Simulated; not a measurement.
# Cost against accuracy in the optics of TaTeP (model structure)

How far do the settings move the optical read-outs of TaTeP (model structure)? The cell was made here by substitution or stacking, whether or not such a phase is known.

Method: DFT, PBE, plane-wave PAW, default files, scalar-relativistic, independent-particle optical response without local fields.

### Step 1. The structure

The cell holds 6 atoms: 2 Ta, 2 Te and 2 P. Cell: a = 3.879 Å, b = 3.879 Å, c = 36.220 Å, α = 90.0°, β = 90.0°, γ = 90.0°. All N replaced by P in a single layer of TaTeN. Vacuum lies along c. The height across the vacuum is the one that the program set for its solve, not the one typed.

### Step 2. Relaxation

The structure was built or cut out here, so it is relaxed before any spectrum is computed.

This step: DFT, PBE, plane-wave PAW, default files, scalar-relativistic, relaxation.

input.yaml reads:

```yaml
crystal:
  lattice:
    - [3.87880403, 0.0, 0.0]
    - [0.0, 3.87880403, 0.0]
    - [0.0, 0.0, 21.72112395]
  atoms:
    - { symbol: Ta, position: [0.0, 0.0, 0.44567957] }
    - { symbol: Ta, position: [0.5, 0.5, 0.55432043] }
    - { symbol: Te, position: [0.5, 0.5, 0.35704672] }
    - { symbol: Te, position: [0.0, 0.0, 0.64295328] }
    - { symbol: P, position: [0.5, 0.0, 0.5] }
    - { symbol: P, position: [0.0, 0.5, 0.5] }
  periodic: [true, true, false]
kpoints:
  mp_grid: { grid: [7, 7, 1] }
scf:
  occupations: { method: fermi_dirac, width: 0.05 }
hamiltonian:
  xc: pbe
  pseudopotentials: { kind: paw }
output:
  forces: true
  stress: true
relax:
  f_tol: 0.02
  max_steps: 50
  cell: {}
```

Run with:

```sh
$ dft run input.yaml --threads 4 --pin off --max-ram 8192MiB --backend cpu --events-out ev --progress --plain --runs-dir out
```

Numbers of over 12 decimals in the logs are rounded to 6 here.

What it wrote:

```text
[...]
cell:  # Å, volume = 465.5033 Å³
    - [3.584962, 0, 0.0]
    - [0, 3.584962, 0.0]
    - [0.0, 0.0, 36.220424]
  atoms:
    - { symbol: Ta, position: [0, 0, 0.250440] }
    - { symbol: Ta, position: [0.500000, 0.500000, 0.349253] }
    - { symbol: Te, position: [0.500000, 0.500000, 0.208750] }
    - { symbol: Te, position: [0, 0, 0.390942] }
    - { symbol: P, position: [0.500000, 0, 0.299846] }
    - { symbol: P, position: [0, 0.500000, 0.299846] }
[key lines of the parts left out:]
SCF converged after 6 iterations
Free energy (F): -35337.956553 eV
Fermi energy:    -4.068785 eV
P = ½ c Tr σ = -0.0281 N/m
```

Elapsed: 45 s, on 4 threads of Arm Neoverse V1, shared host; peak memory 1 GiB.

With the open boundary the program solves in a cell lengthened to 36.2 Å along the normal; volumes below are of that cell.

The steps of the relaxation:

| step | energy less that of the first step (eV) | largest force component (eV/Å) | volume (Å³) |
| --- | --- | --- | --- |
| 1 | 0.0000 | 8.9626 | 544.94 |
| 2 | -2.9300 | 4.9601 | 550.01 |
| 3 | -4.3790 | 2.1273 | 540.16 |
| 4 | -4.9448 | 1.0348 | 509.17 |
| 5 | -5.1706 | 0.6924 | 489.86 |
| 6 | -5.2781 | 0.3889 | 469.48 |
| 7 | -5.2941 | 0.0838 | 465.42 |
| 8 | -5.2949 | 0.0280 | 465.76 |
| 9 | -5.2950 | 0.0003 | 465.50 |
| 10* | -5.2926 | 0.0004 | 465.50 |

Relaxation steps marked * repeat the geometry before them on a plane-wave basis chosen anew for their cell, so energy and pressure can jump there.

Forces are held to the 16 operations that the run works with; a distortion that breaks them can't arise in this run.

| cell as run | before | after | change |
| --- | --- | --- | --- |
| a (Å) | 3.879 | 3.585 | -7.6 % |
| b (Å) | 3.879 | 3.585 | -7.6 % |

The atoms that moved most (Å, along periodic axes as changes of fractional coordinates times the final cell, across vacuum about the mean position):

| atom | dx | dy | dz | length |
| --- | --- | --- | --- | --- |
| Ta2 | 0.000 | 0.000 | 0.610 | 0.610 |
| Ta1 | 0.000 | 0.000 | -0.610 | 0.610 |
| Te4 | 0.000 | 0.000 | 0.194 | 0.194 |
| Te3 | 0.000 | 0.000 | -0.194 | 0.194 |

Final coordinates:

```xyz
6
Lattice="3.5850 0.0000 0.0000 0.0000 3.5850 0.0000 0.0000 0.0000 36.2204" Properties=species:S:1:pos:R:3
Ta    0.0000    0.0000    9.0710
Ta    1.7925    1.7925   12.6501
Te    1.7925    1.7925    7.5610
Te    0.0000    0.0000   14.1601
P     1.7925    0.0000   10.8606
P     0.0000    1.7925   10.8606
```

The relaxation ends with a largest force component of 3.8e-4 eV/Å.

### Step 3. Spectrum

The spectrum is a sum over vertical transitions between filled and empty bands at the fixed density, so many empty bands are needed.

This step: DFT, PBE, plane-wave PAW, default files, scalar-relativistic, independent-particle optical response without local fields.

input.yaml reads:

```yaml
crystal:
  lattice:
    - [3.5849624957, 0.0, 0.0]
    - [0.0, 3.5849624957, 0.0]
    - [0.0, 0.0, 21.6]
  atoms:
    - { symbol: Ta, position: [0.0, 0.0, 0.4171519998] }
    - { symbol: Ta, position: [0.5, 0.5, 0.5828480002] }
    - { symbol: Te, position: [0.5, 0.5, 0.3472436304] }
    - { symbol: Te, position: [0.0, 0.0, 0.6527563696] }
    - { symbol: P, position: [0.5, 0.0, 0.5] }
    - { symbol: P, position: [0.0, 0.5, 0.5] }
kpoints:
  mp_grid: { grid: [10, 10, 1] }
scf:
  occupations: { method: fermi_dirac, width: 0.1 }
hamiltonian:
  xc: pbe
  pseudopotentials: { kind: paw }
output:
  optics:
    e_range: [0, 12]
    de: 0.05
    sigma: 0.1
    drude_damping: 0.03
    nscf_kmesh: { grid: [14, 14, 1] }
    bands: { spectra_wanted_up_to: 12 }
```

What it wrote:

```text
[...]
Crystal: 6 atoms, lattice volume = 277.602 Å³
Basis set: ecut = 420 eV, 5373 PW (Γ)
Bands: 41, of which v1, the nominal top of the filled ones, is band 34 counted from 1 (33 counted from 0)
[...]
k-points: 21 of 100
[...]
SCF 1 converged in 11 iterations: F = -35337.984293 eV  dr2 = 6.72e-13
[...]
SCF converged after 11 iterations
Free energy (F): -35337.984293 eV
[...]
Fermi energy:    3.913142 eV
[...]
(head of the table of spectra)
# intraband_term = drude
# n_periodic_directions = 2
# eps1_interband_at_0(xx yy zz xy xz yz) = 22.832771 22.832771 12.597975 0.000000 0.000000 -0.000000
# eps1_interband_at_0_completed(xx yy zz) = 22.870689 22.870689 12.634813
# k_sum = mesh_cells
# eps2_relative_error = 0.0074
# drude_weight_relative_error = 0.0046
# eps1_interband_at_0_relative_error = 0.0194
# f_sum_interband_n_eff(xx yy zz) = 44.900636 44.900636 47.256012
# f_sum_interband_n_eff_momentum_only(xx yy zz) = 36.100755 36.100755 38.361775
# fermi_ev = 3.922143
# fermi_mp_grid = 14 14 1
# fermi_mp_shift = 0 0 0
# occupation_method = fermi_dirac
# smearing_width_ev = 1e-1
# drude_damping_ev = 3e-2
# drude_plasma_energy_squared_ev2(xx yy zz xy xz yz) = 10.817141 10.817141 0.000000 0.000000 0.000000 0.000000
# drude_plasma_energy_ev(xx yy zz) = 3.288942 3.288942 0.000000
# f_sum_intraband_n_eff(xx yy zz) = 2.177814 2.177814 0.000000
# f_sum_n_eff(xx yy zz) = 47.078450 47.078450 47.256012 of n_electrons = 68.000000
```

It took 92 s on 4 threads; peak memory 1.9 GiB.

This step gave:

* strongest absorbance peak: 4.984 eV
* peak absorbance: 29.42 %
* bands summed: 103
* spectra valid up to: 18.99 eV
* program's estimate of the k-sum error in Im epsilon: 0.74 %
* electrons in the f-sum: 47.08

The absorbance of the free sheet, E ∥ x or y has structure finer than the step of the table below, so its rows give means over 0.25 eV, whole bins alone (the curve runs from 0.3 to 12 eV). Peaks (eV: height): 0.850: 23.5, 1.750: 13.9, 5.000: 29.4.

The absorbance of the free sheet, E ∥ x or y by photon energy; means over each step:

photon energy (eV), absorbance of the free sheet, E ∥ x or y (%) and a bar from the least value:
```
     0.50        5.9 
     0.75       17.2 ###############
     1.00       15.5 #############
     1.25        9.8 #####
     1.50       10.9 #######
     1.75       13.3 ##########
     2.00        9.8 #####
     2.25        9.2 ####
     2.50       11.6 #######
     2.75       12.6 #########
     3.00       16.8 ##############
     3.25       18.5 #################
     3.50       18.1 ################
     3.75       19.8 ##################
     4.00       20.9 ####################
     4.25       23.3 #######################
     4.50       27.0 ############################
     4.75       27.2 ############################
     5.00       28.9 ##############################
     5.25       27.6 ############################
     5.50       26.2 ###########################
     5.75       26.8 ###########################
     6.00       25.0 #########################
     6.25       22.3 #####################
     6.50       23.9 #######################
     6.75       22.2 #####################
     7.00       21.5 ####################
     7.25       20.6 ###################
     7.50       19.4 ##################
     7.75       15.7 #############
     8.00       14.5 ###########
     8.25       14.0 ###########
     8.50       14.6 ###########
     8.75       13.1 #########
     9.00       11.7 ########
     9.25       10.6 ######
     9.50       10.1 #####
     9.75        9.8 #####
    10.00       10.1 #####
    10.25        9.4 #####
    10.50        9.7 #####
    10.75        9.6 #####
    11.00        7.8 ##
    11.25        6.9 #
    11.50        6.7 #
    11.75        6.9 #
```

### Step 4. Functional r2SCAN

The geometry of step 3 again, with the functional and the cutoff changed.

One rung up from the GGA: a meta-GGA.

This step: DFT, r2SCAN, plane-wave PAW, default files, scalar-relativistic, independent-particle optical response without local fields.

Edit input.yaml of step 3 so:

```diff
@@ -17,3 +17,3 @@
 hamiltonian:
-  xc: pbe
+  xc: r2scan
   pseudopotentials: { kind: paw }
```

Total energies of two functionals don't compare. The cutoff isn't typed and follows the default for these files.

What it wrote:

```text
[...]
Crystal: 6 atoms, lattice volume = 277.602 Å³
Basis set: ecut = 500 eV, 7087 PW (Γ), exchange–correlation on 108×108×640 points (64 copies of the dense FFT grid, shifted against one another)
Bands: 41, of which v1, the nominal top of the filled ones, is band 34 counted from 1 (33 counted from 0)
[...]
k-points: 21 of 100
[...]
SCF 1 converged in 11 iterations: F = -35398.970422 eV  dr2 = 4.49e-12
[...]
SCF converged after 11 iterations
Free energy (F): -35398.970422 eV
[...]
Fermi energy:    3.868954 eV
[...]
(head of the table of spectra)
# intraband_term = drude
# n_periodic_directions = 2
[...]
# eps1_interband_at_0_completed(xx yy zz) = 23.120375 23.120375 11.638976
# k_sum = mesh_cells
# eps2_relative_error = 0.0079
# drude_weight_relative_error = 0.0048
# eps1_interband_at_0_relative_error = 0.0155
# f_sum_interband_n_eff(xx yy zz) = 46.983167 46.983167 49.404773
# f_sum_interband_n_eff_momentum_only(xx yy zz) = 34.444570 34.444570 36.574319
# fermi_ev = 3.879029
# fermi_mp_grid = 14 14 1
# fermi_mp_shift = 0 0 0
# occupation_method = fermi_dirac
# smearing_width_ev = 1e-1
# drude_damping_ev = 3e-2
[...]
# drude_plasma_energy_ev(xx yy zz) = 3.359544 3.359544 0.000000
# f_sum_intraband_n_eff(xx yy zz) = 2.272317 2.272317 0.000000
# f_sum_n_eff(xx yy zz) = 49.255484 49.255484 49.404773 of n_electrons = 68.000000
```

It took 3.3 min on 4 threads; peak memory 2.3 GiB; 13 min of CPU time.

This step gave:

```
strongest absorbance peak                           : 5.229 eV
peak absorbance                                     : 28.92 %
spectra valid up to                                 : 19.68 eV
program's estimate of the k-sum error in Im epsilon : 0.79 %
electrons in the f-sum                              : 49.26
```

The absorbance of the free sheet has structure finer than the step of the table below, so its rows give means over 0.5 eV, whole bins alone (the curve runs from 0.3 to 12 eV). Peaks (eV: height): base run 0.85: 23.5, 1.75: 13.9, 5.00: 29.4; functional r2SCAN 0.85: 24.4, 1.85: 13.1, 5.25: 28.9, 7.00: 25.3.

The runs together. Absorbance of the free sheet against photon energy; means over each step:

```csv
photon energy (eV),base run (%),functional r2SCAN (%)
1.0,15.9,16.2
1.5,11.1,10.2
2.0,10.4,10.4
2.5,11.1,9.24
3.0,16.5,12.8
3.5,18.5,17.1
4.0,21.2,18.6
4.5,26.1,21.8
5.0,28.3,27.2
5.5,26.5,27.1
6.0,24.8,26.9
6.5,23.4,23.0
7.0,21.3,23.5
7.5,18.9,21.6
8.0,14.5,20.0
8.5,14.2,15.3
9.0,11.7,14.4
9.5,10.0,12.9
10.0,9.90,10.9
10.5,9.69,10.4
11.0,7.89,9.92
11.5,6.77,9.06
```

The strongest peak goes from 4.98 to 5.23 eV, at 2.2 times the base run's time.

### Step 5. Line width, 0.2 eV

The broadening is typed; it stands in for lifetimes and for the finite mesh, and it sets peak heights.

This step: DFT, PBE, plane-wave PAW, default files, scalar-relativistic, independent-particle optical response without local fields.

Edit input.yaml of step 4 so:

```diff
@@ -17,3 +17,3 @@
 hamiltonian:
-  xc: r2scan
+  xc: pbe
   pseudopotentials: { kind: paw }
@@ -23,3 +23,3 @@
     de: 0.05
-    sigma: 0.1
+    sigma: 0.2
     drude_damping: 0.03
```

What it wrote:

```text
[...]
Crystal: 6 atoms, lattice volume = 277.602 Å³
Basis set: ecut = 420 eV, 5373 PW (Γ)
Bands: 41, of which v1, the nominal top of the filled ones, is band 34 counted from 1 (33 counted from 0)
[...]
k-points: 21 of 100
[...]
SCF 1 converged in 11 iterations: F = -35337.984293 eV  dr2 = 6.72e-13
[...]
SCF converged after 11 iterations
Free energy (F): -35337.984293 eV
[...]
Fermi energy:    3.913142 eV
[...]
(head of the table of spectra)
# intraband_term = drude
# n_periodic_directions = 2
[...]
# eps1_interband_at_0_completed(xx yy zz) = 23.311853 23.311853 12.553215
# k_sum = mesh_cells
# eps2_relative_error = 0.0034
# drude_weight_relative_error = 0.0046
# eps1_interband_at_0_relative_error = 0.0188
# f_sum_interband_n_eff(xx yy zz) = 45.227751 45.227751 47.606042
# f_sum_interband_n_eff_momentum_only(xx yy zz) = 36.207604 36.207604 38.463757
# fermi_ev = 3.922142
# fermi_mp_grid = 14 14 1
# fermi_mp_shift = 0 0 0
# occupation_method = fermi_dirac
# smearing_width_ev = 1e-1
# drude_damping_ev = 3e-2
[...]
# drude_plasma_energy_ev(xx yy zz) = 3.288941 3.288941 0.000000
# f_sum_intraband_n_eff(xx yy zz) = 2.177813 2.177813 0.000000
# f_sum_n_eff(xx yy zz) = 47.405564 47.405564 47.606042 of n_electrons = 68.000000
```

It took 93 s on 4 threads; peak memory 1.8 GiB; 6.1 min of CPU time.

Read-outs, printed or worked out from the files:

- strongest absorbance peak: 4.992 eV
- peak absorbance: 28.62 %
- bands summed: 105
- spectra valid up to: 18.92 eV
- program's estimate of the k-sum error in Im epsilon: 0.34 %
- electrons in the f-sum: 47.41

The absorbance of the free sheet has structure finer than the step of the table below, so its rows give means over 0.25 eV, whole bins alone (the curve runs from 0.3 to 12 eV). Peaks (eV: height): base run 0.850: 23.5, 1.750: 13.9, 5.000: 29.4; line width, 0.2 eV 0.850: 18.7, 1.750: 12.9, 5.000: 28.6.

The runs together. The absorbance of the free sheet by photon energy; means over each step:

```csv
photon energy (eV),base run (%),"line width, 0.2 eV (%)"
0.50,5.91,6.72
0.75,17.2,15.3
1.00,15.5,16.2
1.25,9.82,10.9
1.50,10.9,11.1
1.75,13.3,12.6
2.00,9.83,10.4
2.25,9.19,9.61
2.50,11.6,11.3
2.75,12.6,13.1
3.00,16.8,16.5
3.25,18.5,18.3
3.50,18.1,18.4
3.75,19.8,19.7
4.00,20.9,21.2
4.25,23.3,23.6
4.50,27.0,26.4
4.75,27.2,27.5
5.00,28.9,28.5
5.25,27.6,27.6
5.50,26.2,26.5
5.75,26.8,26.6
6.00,25.0,25.0
6.25,22.3,22.9
6.50,23.9,23.5
6.75,22.2,22.4
7.00,21.5,21.4
7.25,20.6,20.7
7.50,19.4,19.1
7.75,15.7,16.2
8.00,14.5,14.5
8.25,14.0,14.2
8.50,14.6,14.3
8.75,13.1,13.2
9.00,11.7,11.8
9.25,10.6,10.7
9.50,10.1,10.1
9.75,9.77,9.89
10.00,10.1,9.95
10.25,9.37,9.49
10.50,9.67,9.66
10.75,9.63,9.40
11.00,7.75,7.90
11.25,6.93,7.01
11.50,6.69,6.76
11.75,6.92,6.89
```

The strongest peak hardly moves (4.984 to 4.992 eV), at about the same cost.

### Step 6. Sum at the mesh points, 13×13×1

How good is the plain sum over mesh points?

Edit input.yaml of step 5 so:

```diff
@@ -23,5 +23,6 @@
     de: 0.05
-    sigma: 0.2
+    sigma: 0.1
     drude_damping: 0.03
-    nscf_kmesh: { grid: [14, 14, 1] }
+    nscf_kmesh: { grid: [13, 13, 1] }
+    kdotp_interpolation: "off"
     bands: { spectra_wanted_up_to: 12 }
```

What it wrote:

```text
[...]
Crystal: 6 atoms, lattice volume = 277.602 Å³
Basis set: ecut = 420 eV, 5373 PW (Γ)
Bands: 41, of which v1, the nominal top of the filled ones, is band 34 counted from 1 (33 counted from 0)
[...]
k-points: 21 of 100
[...]
SCF 1 converged in 11 iterations: F = -35337.984293 eV  dr2 = 6.72e-13
[...]
SCF converged after 11 iterations
Free energy (F): -35337.984293 eV
[...]
Fermi energy:    3.913142 eV
[...]
(head of the table of spectra)
# intraband_term = drude
# n_periodic_directions = 2
[...]
# eps1_interband_at_0_completed(xx yy zz) = 41.770271 41.770271 12.312594
# k_sum = mesh_points (output.optics.kdotp_interpolation: off)
# f_sum_interband_n_eff(xx yy zz) = 44.863874 44.863874 47.252646
# f_sum_interband_n_eff_momentum_only(xx yy zz) = 36.060534 36.060534 38.361416
# fermi_ev = 3.918430
# fermi_mp_grid = 13 13 1
# fermi_mp_shift = 0 0 0
# occupation_method = fermi_dirac
# smearing_width_ev = 1e-1
# intraband_participation_number = 66.059229 of 169 mesh points
# intraband_mesh_spread = 0.758413
# drude_damping_ev = 3e-2
[...]
# drude_plasma_energy_ev(xx yy zz) = 3.153427 3.153427 0.000000
# intraband_mesh_error_estimate(xx yy zz lowest highest) = -0.058757 -0.058757 none -0.058757 -0.058757
# f_sum_intraband_n_eff(xx yy zz) = 2.002046 2.002046 0.000000
# f_sum_n_eff(xx yy zz) = 46.865920 46.865920 47.252646 of n_electrons = 68.000000
```

It took 39 s on 4 threads; peak memory 1.3 GiB; 2.5 min of CPU time.

Numbers from this step:

* bands summed: 103
* spectra valid up to: 19.05 eV
* electrons in the f-sum: 46.87

The sum runs over mesh points 0.13 Å⁻¹ apart with no interpolation, so peaks are partly noise of the mesh, and the Drude plasma energy, a sum over the Fermi surface, isn't converged.

The absorbance of the free sheet has structure finer than the step of the table below, so its rows give means over 0.5 eV, whole bins alone (the curve runs from 0.3 to 12 eV). Peaks (eV: height): base run 0.85: 23.5, 1.75: 13.9, 5.00: 29.4; sum at the mesh points, 13×13×1 0.85: 24.6, 1.75: 17.3, 3.25: 21.8, 5.10: 29.9, 5.60: 29.7, 5.95: 27.5, 6.90: 24.5.

The runs together. The absorbance of the free sheet by photon energy; means over each step:

```
photon energy (eV)  base run (%)  sum at the mesh points, 13×13×1 (%)
               1.0          15.9                                 16.0
               1.5          11.1                                 10.7
               2.0          10.4                                 10.8
               2.5          11.1                                 10.2
               3.0          16.5                                 17.0
               3.5          18.5                                 18.9
               4.0          21.2                                 20.8
               4.5          26.1                                 26.3
               5.0          28.3                                 28.3
               5.5          26.5                                 26.8
               6.0          24.8                                 24.5
               6.5          23.4                                 22.2
               7.0          21.3                                 22.8
               7.5          18.9                                 18.3
               8.0          14.5                                 14.7
               8.5          14.2                                 14.3
               9.0          11.7                                 11.4
               9.5          10.0                                 9.76
              10.0          9.90                                 10.4
              10.5          9.69                                 9.24
              11.0          7.89                                 8.24
              11.5          6.77                                 6.75
```

(Part 1 of 2 ends here.)

[Logs are printed without paths, hosts, clocks, repeated set-up lines and the standing remarks that a program may print on its own settings, such as how far it seeks lower states.]

[Hosts, paths, dates, database ids (printed as entryN), source tags and the programs' standing remarks are cut or masked in the printed files.]
